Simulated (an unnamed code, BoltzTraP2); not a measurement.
# MnCl2 (Scacchite): band edges, effective masses and transport, part 2 of 4

Wanted: the gap, valleys, effective masses and constant-relaxation-time transport of MnCl2 (Scacchite).

unnamed code; DFT PBEsol, scalar-relativistic, plane waves, PAW.

So far, gap on the ground-state mesh (eV): step 2 (a first look on a coarse mesh) 1.62; step 3 (relaxing cell and atoms, other starting moments, lower state …) 1.45. The relaxed cell has a = 3.644, c = 18.004 Å (conventional setting).

The database entry behind the starting cell has ideal inner coordinates that were not refined, so it need not match the best structure at ambient conditions.

## 4. Relaxing the structure

Gaps and masses hang on the geometry, which is therefore relaxed at this level first.

Input file input.yaml:

```yaml
crystal:
  lattice:
    - [1.8221490237, 1.0520184011, 6.0012336815]
    - [-1.8221490237, 1.0520184011, 6.0012336815]
    - [0.0, -2.1040362869, 6.0012337718]
  atoms:
    - { symbol: Mn, position: [1.0, 0.0, 0.0], spin: 4.77 }
    - { symbol: Cl, position: [0.2571787436, 0.2571787436, 0.2571787436], spin: 0.14 }
    - { symbol: Cl, position: [0.7428212564, 0.7428212564, 0.7428212564], spin: 0.14 }
kpoints:
  mp_grid: { grid: [9, 9, 9] }
hamiltonian:
  xc: pbesol
scf:
  occupations: { method: gaussian, width: 0.02 }
output:
  forces: true
  stress: true
  eigenvalues: true
  populations: true
  write_density: true
  write_potential: true
  elf: true
  volumetric_format: npy
magnetization:
  spin_polarized: true
relax:
  adjacent_minimum: "off"
  f_tol: 0.005
  max_steps: 80
  cell: { stress_tol: 0.05 }
```

Command:

```sh
$ dft run input.yaml --threads 2 --pin off --max-ram 5120MiB --backend cpu --events-out ev --progress --plain --runs-dir out
```

Numbers of over 12 decimals in the logs are rounded to 6 here.

The program printed:

```text
[...]
Crystal: 3 atoms, lattice volume = 69.024 Å³
Basis set: ecut = 420 eV, 1311 PW (Γ), FFT grids on a1−a2, a2, −a2+a3, exchange–correlation on 50×90×50 points (8 copies of the dense FFT grid, shifted against one another)
Bands: 22, of which v1, the nominal top of the filled ones, is band 15 counted from 1 (14 counted from 0)
Symmetry: 12 space group operations
[...]
k-points: 85 of 729
[...]
Starting moments: Σ|m| = 5.05 μB on 3 of 3 sites
[...]
SCF iter   1: F=—  HF=-5996.678865 eV  |F-HF|=—  |Δ(HF+E_count)|=         —  Δρ=7.85e-2 (↑7.85e-2 ↓7.39e-2)  dr2=2.13e1  dr2_m=9.90e-2  M=5.000 μB ∫|m|=5.000 μB  β_m=0.30  ethr=3.10e-3  ⟨swp⟩=6.3  Hψ=17626  notcnv=0
[...]
SCF iter  13: F=-5993.340410 eV  HF=-5993.340410 eV  |F-HF|=1.82e-12  |Δ(HF+E_count)|=  1.55e-11  Δρ=3.19e-8 (↑3.19e-8 ↓2.99e-8)  dr2=1.86e-12  dr2_m=2.51e-13  M=5.000 μB ∫|m|=5.000 μB  ethr=1.00e-12  ⟨swp⟩=4.0  Hψ=14815  notcnv=0
SCF 1 converged in 13 iterations: F = -5993.340410 eV  dr2 = 1.86e-12
[...]
relax step   1: F+E_penalty+E_count = -5993.34041036 eV  Δ(F+E_penalty+E_count) = +0.000e0 eV  max|allowed force component| = 1.214e-2 eV/Å  Δτ_max = 0.0000 Å  P = -0.028 GPa  Ω = 69.024 Å³  (13 SCF iters, accepted)
Crystal: 3 atoms, lattice volume = 69.356 Å³
Basis set: ecut = 420 eV, 1341 PW (Γ), FFT grids on a1−a2, a2, −a2+a3, exchange–correlation on 50×90×50 points (8 copies of the dense FFT grid, shifted against one another)
[...]
SCF iter   7: F=-5993.341077 eV  HF=-5993.341077 eV  |F-HF|=8.99e-10  |Δ(HF+E_count)|=   2.68e-8  Δρ=2.22e-6 (↑2.22e-6 ↓8.23e-7)  dr2=1.36e-9  dr2_m=1.21e-9  M=5.000 μB ∫|m|=5.000 μB  ethr=1.72e-11  ⟨swp⟩=5.1  Hψ=19872  notcnv=0
SCF 2 converged in 7 iterations: F = -5993.341077 eV  dr2 = 1.36e-9
relax step   2: F+E_penalty+E_count = -5993.34107663 eV  Δ(F+E_penalty+E_count) = -6.663e-4 eV  max|allowed force component| = 1.011e-3 eV/Å  Δτ_max = 0.0088 Å  P = +0.042 GPa  Ω = 69.356 Å³  energy of the carried Pulay correction = -3.615e-5 eV  (7 SCF iters, dr2 threshold 8.28e-8 eV, accepted)
Crystal: 3 atoms, lattice volume = 70.509 Å³
Basis set: ecut = 420 eV, 1371 PW (Γ), FFT grids on a1−a2, a2, −a2+a3, exchange–correlation on 50×90×50 points (8 copies of the dense FFT grid, shifted against one another)
[...]
SCF iter   7: F=-5993.342118 eV  HF=-5993.342118 eV  |F-HF|=9.21e-9  |Δ(HF+E_count)|=   1.56e-7  Δρ=7.43e-6 (↑7.43e-6 ↓3.09e-6)  dr2=1.24e-8  dr2_m=1.57e-8  M=5.000 μB ∫|m|=5.000 μB  ethr=2.33e-10  ⟨swp⟩=6.7  Hψ=22188  notcnv=0
SCF 3 converged in 7 iterations: F = -5993.342118 eV  dr2 = 1.24e-8
relax step   3: F+E_penalty+E_count = -5993.34211785 eV  Δ(F+E_penalty+E_count) = -1.041e-3 eV  max|allowed force component| = 2.539e-3 eV/Å  Δτ_max = 0.0237 Å  P = +0.097 GPa  Ω = 70.509 Å³  energy of the carried Pulay correction = -1.601e-4 eV  (7 SCF iters, dr2 threshold 1.07e-7 eV, accepted)
[...]
relax step   4: F+E_penalty+E_count = -5993.34223334 eV  Δ(F+E_penalty+E_count) = -1.155e-4 eV  max|allowed force component| = 8.472e-3 eV/Å  Δτ_max = 0.0127 Å  P = +0.060 GPa  Ω = 71.202 Å³  energy of the carried Pulay correction = -2.336e-4 eV  (7 SCF iters, dr2 threshold 2.74e-8 eV, accepted)
[...]
relax step   5: F+E_penalty+E_count = -5993.34223436 eV  Δ(F+E_penalty+E_count) = -1.023e-6 eV  max|allowed force component| = 8.117e-4 eV/Å  Δτ_max = 0.0046 Å  P = +0.000 GPa  Ω = 71.538 Å³  energy of the carried Pulay correction = -2.690e-4 eV  (7 SCF iters, dr2 threshold 1.33e-8 eV, accepted)
[...]
SCF iter   7: F=-5993.342539 eV  HF=-5993.342539 eV  |F-HF|=0.00e0  |Δ(HF+E_count)|=  1.82e-11  Δρ=5.07e-8 (↑2.10e-8 ↓5.07e-8)  dr2=1.34e-12  dr2_m=8.03e-13  M=5.000 μB ∫|m|=5.000 μB  ethr=1.00e-12  ⟨swp⟩=3.5  Hψ=13737  notcnv=0
SCF 6 converged in 7 iterations: F = -5993.342539 eV  dr2 = 1.34e-12
relax step   6: F+E_penalty+E_count = -5993.34253873 eV  Δ(F+E_penalty+E_count) = -3.044e-4 eV  max|allowed force component| = 8.364e-4 eV/Å  Δτ_max = 0.0000 Å  P = +0.003 GPa  Ω = 71.538 Å³  stress off target by 4.94e-3 GPa  SCF on the basis re-selected at this cell (its energy is not comparable with the rows above)  (7 SCF iters)
[...]
SCF converged after 7 iterations
Magnetization: 5.0000 μB (17.0000 up, 12.0000 down)
Absolute magnetization: 5.0000 μB (∫|ρ↑−ρ↓|, with the PAW one-centre terms)
[...]
Per-site moments (μB) at R_I (Å): [(4.331053, 1.035285), (0.123308, 1.035285), (0.123308, 1.035285)]
Free energy (F): -5993.342539 eV
[...]
Internal energy: -5993.342539 eV  (E = F + TS)
E sigma→0 (E₀):  -5993.342539 eV
Fermi energy:    5.220109 eV
[...]
--- Forces (eV/Å), atoms counted from 1 ---
  atom   1  Mn     0.00000000     0.00000000    -0.00000000
  atom   2  Cl     0.00000000     0.00000000     0.00083641
  atom   3  Cl     0.00000000    -0.00000000    -0.00083641
  max |Σ_I F_I| component: 2.17e-19 eV/Å
--- Stress (GPa, compression-positive) ---
        0.001350      -0.000000       0.000000
       -0.000000       0.001350       0.000000
        0.000000       0.000000       0.004944
  P = ⅓ Tr σ = 0.0025 GPa (0.025 kbar)
--- Band table (eV; the first three rows and the last of 170) ---
  k-point 0 ↑: bands = [... 11 lower, 2.2814, 2.2920, 2.2920, 2.7331, 4.4604, 4.4604, 7.7791, 9.3934, ... 3 higher]
  k-point 1 ↑: bands = [... 11 lower, 2.2785, 2.4398, 2.6172, 2.8720, 4.2427, 4.4035, 8.2608, 9.9027, ... 3 higher]
  k-point 2 ↑: bands = [... 11 lower, 2.0679, 2.4261, 2.7847, 2.9628, 4.0064, 4.3206, 9.2566, 10.5678, ... 3 higher]
  k-point 84 ↓: bands = [... 11 lower, 2.2487, 6.3286, 6.4618, 6.7106, 7.3969, 7.5512, 10.1176, 10.4977, ... 3 higher]
--- Relaxed structure (5 steps of the walk, 5 accepted, 1 SCFs on fresh bases) ---
[...]
cell:  # Å, volume = 71.5377 Å³
    - [1.817484, 1.049325, 6.251773]
    - [-1.817484, 1.049325, 6.251773]
    - [0, -2.098649, 6.251773]
  atoms:
    - { symbol: Mn, position: [1.0, 0.0, 0.0] }
    - { symbol: Cl, position: [0.259942, 0.259942, 0.259942] }
    - { symbol: Cl, position: [0.740058, 0.740058, 0.740058] }
--- Löwdin populations: 3 sites ---
  site symbol       q [e]    m [muB]
     0     Mn     13.8823     4.6215
     1     Cl      7.4806     0.1716
     2     Cl      7.4806     0.1716
  spilling = 0.005395 (of n_electrons = 29.000000)
```

It took 46 s on 2 threads of Arm Neoverse V2, shared host; peak memory 0.5 GiB; 89 s of CPU time.

Step by step:

| step | energy less that of the first step (eV) | largest force component (eV/Å) | pressure (GPa) | volume (Å³) |
| --- | --- | --- | --- | --- |
| 1 | 0.0000 | 0.0121 | -0.03 | 69.02 |
| 2 | -0.0007 | 0.0010 | 0.04 | 69.36 |
| 3 | -0.0017 | 0.0025 | 0.10 | 70.51 |
| 4 | -0.0018 | 0.0085 | 0.06 | 71.20 |
| 5 | -0.0018 | 0.0008 | 0.00 | 71.54 |
| 6* | -0.0021 | 0.0008 | 0.00 | 71.54 |

Relaxation steps marked * repeat the geometry before them on a plane-wave basis chosen anew for their cell, so energy and pressure can jump there.

The run keeps the 12 symmetry operations that it works with, so distortions that break them were not tested.

| conventional cell, symmetrised | before | after | change |
| --- | --- | --- | --- |
| a (Å) | 3.644 | 3.635 | -0.3 % |
| b (Å) | 3.644 | 3.635 | -0.3 % |
| c (Å) | 18.004 | 18.755 | +4.2 % |
| volume (Å³/atom) | 23.01 | 23.85 | +3.6 % |

The atoms that moved most (Å, as changes of fractional coordinates times the final cell):

| atom | dx | dy | dz | length |
| --- | --- | --- | --- | --- |
| Cl2 | 0.000 | 0.000 | 0.052 | 0.052 |
| Cl3 | 0.000 | 0.000 | -0.052 | 0.052 |

The relaxed structure:

```xyz
3
Lattice="1.8175 1.0493 6.2518 -1.8175 1.0493 6.2518 0.0000 -2.0986 6.2518" Properties=species:S:1:pos:R:3 pbc="T T T"
Mn    1.8175    1.0493    6.2518
Cl    0.0000    0.0000    4.8753
Cl    0.0000    0.0000   13.8800
```

This step gave:

```
free energy                         : -5993.3425 eV
site moments                        : 4.331, 0.1233, 0.1233 μB
pressure                            : 0.002548 GPa
energy per atom                     : -1997.7808 eV
volume per atom                     : 23.85 Å³
gap by spin                         : 3.295, 3.492 eV
VBM k                               : 0.4444, 0.4444, 0.4444
CBM k                               : 0.1111, -0.4444, -0.4444
gap on the ground-state mesh        : 1.473 eV
direct gap on the ground-state mesh : 1.546 eV
```

Spin density in the ac plane of the cell as run, not the conventional one, at fractional y = 0.000, with atoms of Mn within 0.2 Å of it.

Values in e/Å³, 9 rows by 16 columns, each cell a mean:
```
4.5 4.3 1.3 0.2 0.0 0.0 0.0 0.0 0.0 0.0 0.0 0.0 0.0 0.0 0.2 1.3
0.2 0.8 1.1 0.6 0.2 0.0 0.0 0.0 0.0 0.0 0.0 0.0 0.0 0.0 0.0 0.0
0.0 0.0 0.1 0.1 0.1 0.1 0.0 0.0 0.0 0.0 0.0 0.0 0.0 0.0 0.0 0.0
0.0 0.0 0.0 0.0 0.0 0.0 0.0 0.0 0.0 0.0 0.0 0.0 0.0 0.0 0.0 0.0
0.0 0.0 0.0 0.0 0.0 0.0 0.0 0.0 0.0 0.0 0.0 0.0 0.0 0.0 0.0 0.0
0.0 0.0 0.0 0.0 0.0 0.0 0.0 0.0 0.0 0.0 0.0 0.0 0.0 0.0 0.0 0.0
0.0 0.0 0.0 0.0 0.0 0.0 0.0 0.0 0.0 0.0 0.0 0.1 0.2 0.2 0.1 0.0
0.2 0.0 0.0 0.0 0.0 0.0 0.0 0.0 0.0 0.0 0.0 0.1 0.3 1.0 1.7 0.9
4.1 0.9 0.1 0.0 0.0 0.0 0.0 0.0 0.0 0.0 0.0 0.0 0.1 0.4 2.5 5.8
```
Columns run along a (6.6 Å), rows up along c (6.6 Å). Atoms in or near the plane, at fractional coordinates: Mn at (0.00, 0.00).

ELF of down spins in the ac plane of the cell as run, not the conventional one, at fractional y = 0.000, with atoms of Mn within 0.2 Å of it. It is the smooth field of the valence electrons, not physical close to the nuclei.

Ten even steps from '0' (0.01) to '9' (0.90), each cell a mean:
```
996124542000111027
799415776410000001
157613788752000000
112311589987300001
343100279999730001
467631147999973001
368885214799997300
147898631479998620
026899873147999851
003799997313789873
100379999731257875
200047999973002565
200004799986101123
000000368988413520
100000025788613885
610000001356631699
971022200023431179
```
Columns run along a (6.6 Å), rows up along c (6.6 Å). Atoms in or near the plane, at fractional coordinates: Mn at (0.00, 0.00).

Valence density in the ac plane of the cell as run, not the conventional one, at fractional y = 0.000, with atoms of Mn within 0.2 Å of it. It is the smooth field of the valence electrons, not physical close to the nuclei.

Ten steps, logarithmic in the rise over the least value, from '_' (0 e/Å³) to '@' (21 e/Å³), each cell a mean:
```
@@@@**::..____________________..--##
##%%%%++........________________..--
::++**++--..........________________
__..--==--....::::::....____________
__....::::......::----::..__________
__..............::------::..________
____..::::....__..::------::..______
____..::::::....__..::------..______
______..::--::....__..::::--::..____
______..::------::..__....::::....__
________..::------....__..........__
__________..::----::..............__
____________..::::::::....::::::..__
________________..::::....::==++==..
::________________..........==####**
##--__________________......::**%%@@
@@##--______________________..--##@@
```
Columns run along a (6.6 Å), rows up along c (6.6 Å). Atoms in or near the plane, at fractional coordinates: Mn at (0.00, 0.00).

## 5. Tighter thresholds

The runs that follow take small differences, which need a base closer to rest than an ordinary relaxation gives.

input.yaml, the sections that differ from step 4:

```yaml
crystal:
  lattice:
    - [1.8174838969, 1.049324996, 6.2517730018]
    - [-1.8174838969, 1.049324996, 6.2517730018]
    - [0.0, -2.0986494553, 6.2517730919]
  atoms:
    - { symbol: Mn, position: [1.0, 0.0, 0.0], spin: 4.76 }
    - { symbol: Cl, position: [0.2599423109, 0.2599423109, 0.2599423109], spin: 0.14 }
    - { symbol: Cl, position: [0.7400576891, 0.7400576891, 0.7400576891], spin: 0.14 }
output:
  forces: true
  stress: true
  eigenvalues: true
  populations: true
relax:
  adjacent_minimum: "off"
  f_tol: 0.001
  max_steps: 60
  cell: { stress_tol: 0.01 }
# kpoints, hamiltonian, scf, magnetization: as in step 4
```

The program printed:

```text
[...]
Crystal: 3 atoms, lattice volume = 71.538 Å³
Basis set: ecut = 420 eV, 1371 PW (Γ), FFT grids on a1−a3, a2−a3, a3, exchange–correlation on 50×50×90 points (8 copies of the dense FFT grid, shifted against one another)
Bands: 22, of which v1, the nominal top of the filled ones, is band 15 counted from 1 (14 counted from 0)
[...]
atoms:
    - { symbol: Mn, position: [1.0, 5.551115123125783e-17, 0.0] }
    - { symbol: Cl, position: [0.2599423109, 0.2599423109, 0.2599423109] }
    - { symbol: Cl, position: [0.7400576891, 0.7400576891, 0.7400576891] }
--- Löwdin populations: 3 sites ---
  site symbol       q [e]    m [muB]
     0     Mn     13.8823     4.6215
     1     Cl      7.4806     0.1716
     2     Cl      7.4806     0.1716
  spilling = 0.005395 (of n_electrons = 29.000000)
[key lines of the parts left out:]
SCF converged after 8 iterations
Magnetization: 5.0000 μB (17.0000 up, 12.0000 down)
Free energy (F): -5993.342539 eV
Fermi energy:    5.220108 eV
P = ⅓ Tr σ = 0.0025 GPa (0.025 kbar)
```

The job ended after 16 s (2 threads; peak memory 0.5 GiB; 31 s of CPU time).

Little changed from the start: no atom moved by 0.005 Å and no cell edge by 0.1 %.

This step gave:

- pressure: 0.002549 GPa

## 6. Band mesh and path

A mesh of 18×18×18 points at fixed density shows where the extrema lie and feeds the interpolation.

input.yaml, the sections that differ from step 5:

```yaml
kpoints:
  mp_grid: { grid: [9, 9, 9] }
  band_path:
    path:
      - [[0.0, 0.0, 0.0], [0.5, 0.5, 0.5], [0.81455218, 0.18544782, 0.5]]
      - [[0.5, -0.18544782, 0.18544782], [0.5, 0.0, 0.0], [0.0, 0.0, 0.0], [0.34272391, -0.34272391, 0.0]]
      - [[0.65727609, 0.0, 0.34272391], [0.5, 0.0, 0.5], [0.0, 0.0, 0.0]]
    npoints: 8
scf:
  occupations: { method: gaussian, width: 0.01 }
  n_extra_bands: 9
output:
  eigenvalues: true
  populations: true
  boltztrap: { nscf_kmesh: [18, 18, 18] }
checkpoint:
  read: start.run
  write: ck
  compress: false
  write_wavefunctions: false
  write_every: 100000
# crystal, hamiltonian, magnetization: as in step 5
# relax: removed
```

The program printed:

```text
Warning: checkpoint.read: basis.xc_grid differs: saved 2, current 1 (points along each axis for each point of the dense box; where the key is left out runs that use forces, runs that use the stress, dielectric runs by a finite field, finite-displacement phonons, runs of phonons.displacement_patterns under a GGA or a meta-GGA, phonons by method: dfpt, dielectric runs by the response, runs on support functions, runs on [...]
[...]
Crystal: 3 atoms, lattice volume = 71.538 Å³
Basis set: ecut = 420 eV, 1371 PW (Γ), FFT grids on a1−a3, a2−a3, a3
Bands: 24, of which v1, the nominal top of the filled ones, is band 15 counted from 1 (14 counted from 0)
Symmetry: 12 space group operations
[...]
k-points: 85 of 729
[...]
SCF iter   2: F=-5993.342549 eV  HF=-5993.342549 eV  |F-HF|=1.55e-11  |Δ(HF+E_count)|=   5.32e-8  Δρ=1.56e-7 (↑1.56e-7 ↓1.34e-7)  dr2=5.50e-11  dr2_m=1.68e-12  M=5.000 μB ∫|m|=5.000 μB  ethr=1.00e-12  ⟨swp⟩=5.1  Hψ=14217  notcnv=0
SCF 1 converged in 2 iterations: F = -5993.342549 eV  dr2 = 5.50e-11
[...]
NSCF: frozen V_eff on 59 k-points
[...]
SCF converged after 2 iterations
Magnetization: 5.0000 μB (17.0000 up, 12.0000 down)
Absolute magnetization: 5.0000 μB (∫|ρ↑−ρ↓|, with the PAW one-centre terms)
[...]
Per-site moments (μB) at R_I (Å): [(4.331054, 1.035285), (0.123308, 1.035285), (0.123308, 1.035285)]
Free energy (F): -5993.342549 eV
[...]
Internal energy: -5993.342549 eV  (E = F + TS)
E sigma→0 (E₀):  -5993.342549 eV
Fermi energy:    5.220152 eV
[...]
--- Band table (eV; the first three rows and the last of 170) ---
  k-point 0 ↑: bands = [... 11 lower, 2.2814, 2.2920, 2.2920, 2.7331, 4.4604, 4.4604, 7.7791, 9.3934, ... 5 higher]
  k-point 1 ↑: bands = [... 11 lower, 2.2785, 2.4398, 2.6172, 2.8720, 4.2427, 4.4035, 8.2608, 9.9027, ... 5 higher]
  k-point 2 ↑: bands = [... 11 lower, 2.0679, 2.4261, 2.7847, 2.9628, 4.0064, 4.3206, 9.2566, 10.5678, ... 5 higher]
  k-point 84 ↓: bands = [... 11 lower, 2.2487, 6.3286, 6.4618, 6.7106, 7.3970, 7.5512, 10.1176, 10.4977, ... 5 higher]
--- Löwdin populations: 3 sites ---
  site symbol       q [e]    m [muB]
     0     Mn     13.8823     4.6215
     1     Cl      7.4806     0.1716
     2     Cl      7.4806     0.1716
  spilling = 0.005395 (of n_electrons = 29.000000)
```

Elapsed: 28 s, on 2 threads; peak memory 0.98 GiB.

The electronic bands at the labelled points (eV, zero at the Fermi level of the run; # counts the bands kept):

| point | up #7 | up #8 | up #9 | up #10 | down #6 | down #7 | down #8 | down #9 |
| --- | --- | --- | --- | --- | --- | --- | --- | --- |
| Γ | -2.93 | -2.49 | -0.76 | -0.76 | 1.13 | 1.13 | 1.42 | 2.34 |
| halfway | -2.93 | -2.44 | -0.75 | -0.75 | 1.13 | 1.13 | 1.41 | 2.35 |
| T | -2.93 | -2.43 | -0.74 | -0.74 | 1.13 | 1.13 | 1.40 | 2.35 |
| halfway | -2.40 | -2.26 | -1.24 | -1.02 | 1.23 | 1.25 | 1.74 | 2.18 |
| H2 | -2.41 | -2.37 | -1.10 | -1.09 | 1.38 | 1.57 | 1.65 | 2.38 |
| jump to H0 | -2.41 | -2.37 | -1.10 | -1.09 | 1.38 | 1.57 | 1.65 | 2.38 |
| halfway | -2.50 | -2.38 | -1.11 | -1.01 | 1.18 | 1.66 | 1.69 | 2.29 |
| L | -2.61 | -2.46 | -0.99 | -0.86 | 0.81 | 1.72 | 1.75 | 2.43 |
| halfway | -2.43 | -2.26 | -1.22 | -0.91 | 1.00 | 1.52 | 1.67 | 2.17 |
| Γ | -2.93 | -2.49 | -0.76 | -0.76 | 1.13 | 1.13 | 1.42 | 2.34 |
| halfway | -2.37 | -2.30 | -1.18 | -1.00 | 1.29 | 1.31 | 1.75 | 2.12 |
| S0 | -2.39 | -2.38 | -1.11 | -1.09 | 1.39 | 1.61 | 1.63 | 2.36 |
| jump to S2 | -2.39 | -2.38 | -1.11 | -1.09 | 1.39 | 1.61 | 1.63 | 2.36 |
| halfway | -2.54 | -2.42 | -1.02 | -0.90 | 1.02 | 1.68 | 1.69 | 2.37 |
| F | -2.61 | -2.47 | -0.81 | -0.80 | 0.72 | 1.72 | 1.76 | 2.47 |
| halfway | -2.44 | -2.30 | -1.11 | -0.89 | 0.98 | 1.52 | 1.64 | 2.26 |
| Γ | -2.93 | -2.49 | -0.76 | -0.76 | 1.13 | 1.13 | 1.42 | 2.34 |

No band crosses the Fermi level on this path.

(Part 2 of 4 ends here.)

[Launcher and loader lines and one remark on files are left out of these logs.]

[Logs are printed without paths, hosts, clocks, repeated set-up lines and the standing remarks that a program may print on its own settings, such as how far it seeks lower states.]

[Hosts, paths, dates, database ids (printed as entryN), source tags and the programs' standing remarks are cut or masked in the printed files.]
